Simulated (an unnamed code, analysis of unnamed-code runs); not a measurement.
# Charge state 0 of V_Ti in K2TiF6 (P-3m1), part 2 of 2

Aim: the structure, spin and electronic states of V_Ti in K2TiF6 (P-3m1) with charge 0. The model is a cell of 54 host atoms with 1 Ti taken out.

unnamed code; plane-wave PAW DFT, r2SCAN; relaxation and single points of a defect supercell.

So far: Starting point; Relaxation, r2SCAN.

## Step 2: Relaxation, r2SCAN (continued)

Level of this step: plane-wave PAW DFT, r2SCAN; relaxation of all atoms of a defect supercell; PAW set soft_1 (unnamed code).

Step by step (22 of 28):

```
step  energy less that of the first step (eV)  largest force component (eV/Å)
   1                                   0.0000                          2.0203
   2                                  -0.5471                          1.1154
   4                                  -1.1941                          0.9319
   5                                  -1.9761                          1.4026
   6                                  -1.0889                         12.9056
   7                                  -2.4591                          1.6523
   9                                  -3.0124                          1.4593
  10                                  -3.2748                          0.3870
  11                                  -3.4106                          0.3955
  13                                  -3.5460                          0.2673
  14                                  -3.5351                          0.1580
  15                                  -3.5520                          0.5036
  16                                  -3.5671                          0.0501
  18                                  -3.5807                          0.2136
  19                                  -3.6010                          0.3826
  20                                  -3.6311                          0.2539
  22                                  -3.6984                          0.2067
  23                                  -3.7048                          0.1367
  24                                  -3.7095                          0.1353
  25                                  -3.7129                          0.1114
  27                                  -3.7171                          0.0174
  28                                  -3.7175                          0.0053
```

Relaxation steps 6, 14 were tried and not accepted.

The atoms that moved most (Å, from the sites as typed, ahead of the random displacement, the mean shift of all atoms taken out):

| atom | dx | dy | dz | length |
| --- | --- | --- | --- | --- |
| F16 | 0.770 | 0.366 | 1.131 | 1.416 |
| F46 | -0.767 | -0.367 | -1.129 | 1.413 |
| F11 | 0.450 | 0.277 | -0.007 | 0.528 |
| F48 | -0.449 | -0.276 | 0.006 | 0.527 |
| F52 | -0.366 | 0.269 | 0.263 | 0.525 |
| F14 | 0.367 | -0.269 | -0.261 | 0.524 |
| F22 | 0.141 | 0.135 | 0.267 | 0.331 |
| F37 | -0.144 | -0.135 | -0.266 | 0.331 |

The largest force component ends at 0.0053 eV/Å, within the tolerance of 0.01 eV/Å. The energy fell by 3.72 eV, counted from the randomly displaced start.

The atoms nearest to the centre after the run:

| atom | distance (Å) |
| --- | --- |
| F46 | 1.417 |
| F16 | 1.422 |
| F52 | 1.708 |
| F14 | 1.713 |
| F48 | 2.329 |
| F11 | 2.338 |
| K33 | 3.533 |
| K1 | 3.534 |
| K32 | 3.545 |
| K31 | 3.552 |
| K2 | 3.554 |
| K3 | 3.557 |
| F37 | 3.562 |
| F22 | 3.571 |

Among the atoms that came to bonding distance: F14–F46 1.41 Å (from 2.60); F52–F16 1.41 Å (from 2.60).

## Step 3: Levels and charges at this geometry

This run also reports how far each state near the gap is spread.

q0.point/input.yaml reads:

```yaml
crystal:
  checkpoint: "../q0.relax_smeared.run"
  host: checkpoint
basis:
  ecutwfc: 500
  xc_grid: 2
hamiltonian:
  xc: r2scan
  pseudopotentials: { kind: paw, paw: { folder: soft_1 } }
kpoints:
  mp_grid: { grid: [1, 1, 1] }
scf:
  occupations: { method: fermi_dirac, width: 0.01 }
  max_iter: 100
output:
  forces: true
  eigenvalues: true
  charged_corrections:
    epsilon: [2.35, 2.35, 2.3]
    static_epsilon: [9.48, 9.48, 10.72]
    defect_position: [0.333333, 0.666667, 0.5]
  eigenstates: { localisation: true }
  populations: true
  band_densities: [{ bands: [v1, v1] }, { bands: [c1, c1] }]
  write_density: true
  write_potential: true
  volumetric_format: npy
  elf: true
checkpoint:
  read: "../q0.relax_smeared.run"
  write: "../q0.point.run"
  compress: false
  write_wavefunctions: false
  write_every: 100000
```

Command:

```sh
> dft run input.yaml --threads 4 --pin off --max-ram 11304MiB --backend cpu --events-out ev --progress --plain --runs-dir out
```

Numbers of over 12 decimals in the logs are rounded to 6 here.

The program printed:

```text
[...]
crystal.checkpoint: the structure is that of <dir>, a `relax` run, at its step 28: its result, under r2scan at a charge of 0 e; 53 atoms read, 0 with a starting moment; crystal.structure_sha256 for this input is
[...]
Crystal: 53 atoms, lattice volume = 777.746 Å³
Basis set: ecut = 500 eV, 19761 PW (Γ), exchange–correlation on 150×150×144 points (8 copies of the dense FFT grid, shifted against one another)
Bands: 263, of which v1, the nominal top of the filled ones, is band 210 counted from 1 (209 counted from 0)
Symmetry: 1 space group operations
[...]
k-points: 1
[...]
Stability of the state it starts from, as read at its close in the unpolarized treatment: not read negative (Ritz values of 1 − χ₀K, real part plus size of imaginary part, from 1.0 to 1.2, by its mixing steps under no symmetry)
[...]
SCF iter   1: F=—  HF=-60247.632794 eV  |F-HF|=—  |Δ(HF+E_count)|=         —  Δρ=6.03e-7  dr2=3.22e-9  dr2_τ=3.41e-10  ethr=2.43e-12  ⟨swp⟩=4.0  Hψ=652  notcnv=0
[...]
SCF iter   2: F=-60247.632794 eV  HF=-60247.632794 eV  |F-HF|=5.53e-10  |Δ(HF+E_count)|=  7.28e-10  Δρ=3.07e-7  dr2=1.24e-9  dr2_τ=6.17e-11  ethr=1.00e-12  ⟨swp⟩=6.0  Hψ=1127  notcnv=0
SCF 1 converged in 2 iterations: F = -60247.632794 eV  dr2 = 1.24e-9
[...]
SCF converged after 2 iterations
Free energy (F): -60247.632794 eV
[...]
Internal energy: -60247.632794 eV  (E = F + TS)
E sigma→0 (E₀):  -60247.632794 eV
Fermi energy:    3.630005 eV
[...]
--- Forces (eV/Å), atoms counted from 1 ---
  atom   1  K      0.00185259     0.00028544     0.00137409
  atom   2  K     -0.00069282     0.00069718     0.00032186
  [... 8 atoms left out ...]
  atom  11  F      0.00252841     0.00039873    -0.00120328
  [... 2 atoms left out ...]
  atom  14  F      0.00017719     0.00049280     0.00066954
  [... 1 atom left out ...]
  atom  16  F     -0.00070499     0.00131802     0.00285897
  [... 14 atoms left out ...]
  atom  31  K      0.00145805     0.00092679    -0.00196771
  atom  32  K      0.00050838    -0.00077616    -0.00072943
  atom  33  K     -0.00342071     0.00046238    -0.00111015
  [... 12 atoms left out ...]
  atom  46  F      0.00009555     0.00204738    -0.00059319
  [... 1 atom left out ...]
  atom  48  F     -0.00182910    -0.00123291     0.00345377
  [... 3 atoms left out ...]
  atom  52  F     -0.00009488    -0.00211111    -0.00304734
  [... 1 atom left out ...]
  max |Σ_I F_I| component: 6.35e-4 eV/Å
--- Band table (eV) ---
[...]
--- Löwdin populations: 53 sites ---
  site symbol       q [e]
     0      K      8.1393
     1      K      8.1507
  [... 8 atoms left out ...]
    10      F      7.8103
  [... 2 atoms left out ...]
    13      F      6.9700
  [... 1 atom left out ...]
    15      F      6.9896
  [... 14 atoms left out ...]
    30      K      8.1534
    31      K      8.1507
    32      K      8.1393
  [... 12 atoms left out ...]
    45      F      6.9894
  [... 1 atom left out ...]
    47      F      7.8103
  [... 3 atoms left out ...]
    51      F      6.9701
  [... 1 atom left out ...]
  spilling = 0.002833 (of n_electrons = 420.000000)
--- Band densities, each state counted as filled ---
  window                                       electrons  max residual (eV)  cut levels
  bands: [v1, v1]                               2.000000             2.9e-9           0
  bands: [c1, c1]                               2.000000             1.6e-5           0
```

Run time: 7.6 s. Hardware: 4 threads of Arm Neoverse V1, shared host; peak memory 1.2 GiB; 28 s of CPU time.

States next to the filling edge at the first k-point, on the run's own zero (eigenstates.tsv). The participation number counts the atoms that a state is spread over, of 53; bands count from 0.

```
spin  band  energy (eV)  occupation  participation  largest share on  share
both   204        2.907        2.00            2.3               F11   0.47
both   205        2.933        2.00            2.3               F48   0.47
both   206        2.941        2.00            2.3               F11   0.48
both   207        2.947        2.00            2.3               F48   0.47
both   208        3.130        2.00            2.3               F11   0.47
both   209        3.165        2.00            2.3               F48   0.47
both   210        4.096        0.00            4.3               F52   0.29
both   211        4.114        0.00            4.2               F14   0.29
both   212        6.070        0.00            1.6               Ti8   0.77
both   213        6.088        0.00            1.7               Ti8   0.76
both   214        6.143        0.00            1.9               Ti8   0.71
```

Under r2SCAN at the zone centre alone, the highest filled state is spread over 2 of 53 atoms, and the lowest empty one, 0.93 eV above it, is spread over 4 of 53 atoms.

Valence electrons by atom (Löwdin), nearest atoms first, with the excess over far atoms of the same element, which can also hold differences between inequivalent host sites (the log counts sites from 0):

```
atom  distance from the centre (Å)  electrons  excess
 F46                          1.42      6.989  -0.548
 F16                          1.42      6.990  -0.548
 F52                          1.71      6.970  -0.567
 F14                          1.71      6.970  -0.567
 F48                          2.33      7.810   0.273
 F11                          2.34      7.810   0.273
 K33                          3.53      8.139  -0.006
  K1                          3.53      8.139  -0.006
```

Smooth density of the highest filled band in the ac plane at fractional y = 0.667, through the centre, with atoms of K and Ti and F within 0.45 Å of it.

Ten steps, logarithmic in the rise over the least value, from '0' (0.0 Å⁻³) to '9' (1.8 Å⁻³), each cell a mean:
```
0000000000000000000000000000
0000000000000000000000000000
0000000000000000000000000000
0000000000000000000000000000
0000000000000000000000000000
0000000000000000000000000000
0110010000000000000000000000
2453332100000000000000000000
3699973100000000000000000001
3588974100000000000000000001
1343542100000000000000000000
0100111000000000000000000000
0000000000001231221000000000
0000000000012576652100000000
0000000000013699973100000000
0000000000012576753100000000
0000000000001221331000000000
0000000000000000000000000000
0000000000000000000000000000
0000000000000000000000000000
0000000000000000000000000000
0000000000000000000000000000
0000000000000000000000000000
0000000000000000000000000000
```
Columns run along a (9.9 Å), rows up along c (9.2 Å). Atoms in or near the plane, at fractional coordinates: K at (0.99, 0.38), K at (0.68, 0.16), Ti at (0.33, 0.00), F at (0.55, 0.39), F at (0.20, 0.14), K at (0.99, 0.84), K at (0.67, 0.62), F at (0.47, 0.86), F at (0.12, 0.61).

Smooth density of the lowest empty band in the ac plane at fractional y = 0.667, through the centre, with atoms of K and Ti and F within 0.45 Å of it.

Ten steps, logarithmic in the rise over the least value, from '0' (-0.08 × 1e-2 Å⁻³) to '9' (8.75 × 1e-2 Å⁻³), each cell a mean:
```
1111111111123332111111111111
1111111111124653211111111111
1111111111125973211111111111
1111111111148952111111111111
1111111111137852111111111111
1111111112332321111111111111
1111111123565421111111111111
1112311113566532111111111111
1124421110345422111111111111
1134211111212221111111111111
1123111111111111111111111111
1111111011111111111111111111
1111111111111112211111111111
1111111111111113321111111111
1111222211111134321111111111
1111235541111233111111111111
1111235653211122111111111111
1111123443211111111111111111
1111254222111111111111111111
1111488411111111111111111111
1112487311111111111111111111
1113585211111111111111111111
1112343211111111111111111111
1111222121111221111111111111
```
Columns run along a (9.9 Å), rows up along c (9.2 Å). Atoms in or near the plane, at fractional coordinates: K at (0.99, 0.38), K at (0.68, 0.16), Ti at (0.33, 0.00), F at (0.55, 0.39), F at (0.20, 0.14), K at (0.99, 0.84), K at (0.67, 0.62), F at (0.47, 0.86), F at (0.12, 0.61).

Electrostatic potential energy in the ac plane at fractional y = 0.667, through the centre, with atoms of K and Ti and F within 0.45 Å of it. With pseudopotentials it is smooth inside the atoms' cores, unlike the true potential.

Values in eV, 13 rows by 16 columns, each cell a mean:
```
 -2   6   7   3 -22 -35 -22  -3   6   9   9   9   9   9   6  -2
-32  -3   7   8   3  -2  -7 -36 -17  10  10  10  10   8  -5 -33
-28  -1   9  10   9   9   5 -14  -3   9   8   8   9   7  -3 -29
  4   8   9  11  11  10   9   9   8   4  -5  -4   5   7   6   2
 10 -18 -24   8  11  10   8   8   7  -7 -36 -33  -4   7   9  10
 10 -11 -16   9  11  10   9  10   8  -2 -27 -24   0   8   9   9
 -1   7  10  11  10  10  10  11   9   7   5   4   7   8   6  -1
-33  -5   8   9   9  10  11   8 -26 -19  10  10   9   7  -3 -32
-30  -4   7   8   8  10  11  10 -15  -9  10   9   9   7  -1 -28
  1   6   8   8   9  10  11  11  10   7  -3  -4   5   7   6   2
  9   9 -11 -26   1   8   9  10   8  -4 -34 -34  -6   7   9   9
 10  10 -12 -29  -9 -11  -2   7   7  -1 -26 -26  -2   8  10  10
  8   9   8   1 -27 -39 -27   2   8   7   3   3   7   9   9   9
```
Columns run along a (9.9 Å; values clipped at the 3rd and 97th percentile), rows up along c (9.2 Å). Atoms in or near the plane, at fractional coordinates: K at (0.99, 0.38), K at (0.68, 0.16), Ti at (0.33, 0.00), F at (0.55, 0.39), F at (0.20, 0.14), K at (0.99, 0.84), K at (0.67, 0.62), F at (0.47, 0.86), F at (0.12, 0.61).

From the caveats of place-levels on the r2SCAN run of this state at the zone centre alone, each cut to its opening words:

- charge 0: its only k-point is the zone centre, where a defect's energies can be off by tenths of an eV or more

## Step 4: Outcome

```
charge                                                                 : 0
total moment                                                           : none, the run has no spin polarisation
energy over the lowest state of this charge, uncorrected               : 0.67 eV
energy gained in the first finished relaxation of this state as set up : 3.72 eV, from the randomly displaced start
largest displacement from the ideal sites                              : 1.42 Å
atoms nearest to the centre                                            : F 1.42, F 1.42, F 1.71, F 1.71, F 2.33, F 2.34 Å
highest filled state at the first k-point                              : spread over 2 of 53 atoms
lowest empty state at the first k-point                                : 0.93 eV above it, spread over 4 of 53 atoms
```

At charge 0 the cell relaxes by 3.72 eV from its start (a figure that depends in part on that start) in its first finished relaxation; after the last one (r2SCAN) atoms stand up to 1.42 Å from the ideal sites; at the first k-point the highest filled state is spread over 2 of 53 atoms and the lowest empty one lies 0.93 eV above it. place-levels (r2SCAN) holds charge 0 at 2 μB (lowest) and 0 μB (0.67 eV over the lowest), and puts (0/−1) at 1.73 eV above the valence top, with a gap of 5.47 eV. Another run of this charge, with another spin or start, lies 0.67 eV lower under r2SCAN at the zone centre alone, so this is not the ground state. The energy fell by 3.717 eV from the randomly displaced start; against the sites as typed, F16 ends farthest off, by 1.42 Å, once the mean shift is taken out. What this leaves open: sampling at the zone centre alone can move energies of charged and open-shell states by tenths of an eV or more in cells of this size; r2SCAN makes the gap too small and tends to spread out bound carriers.

[Logs are printed without paths, hosts, clocks, repeated set-up lines and the standing remarks that a program may print on its own settings, such as how far it seeks lower states.]

[Hosts, paths, dates, database ids (printed as entryN), source tags and the programs' standing remarks are cut or masked in the printed files.]

[A defect's name tells the site on which it was built; relaxed atoms can leave that site.]

[For some hosts the program warned that the k-mesh of the response run may be too coarse for force constants and the static dielectric constant; such warnings are not shown here.]
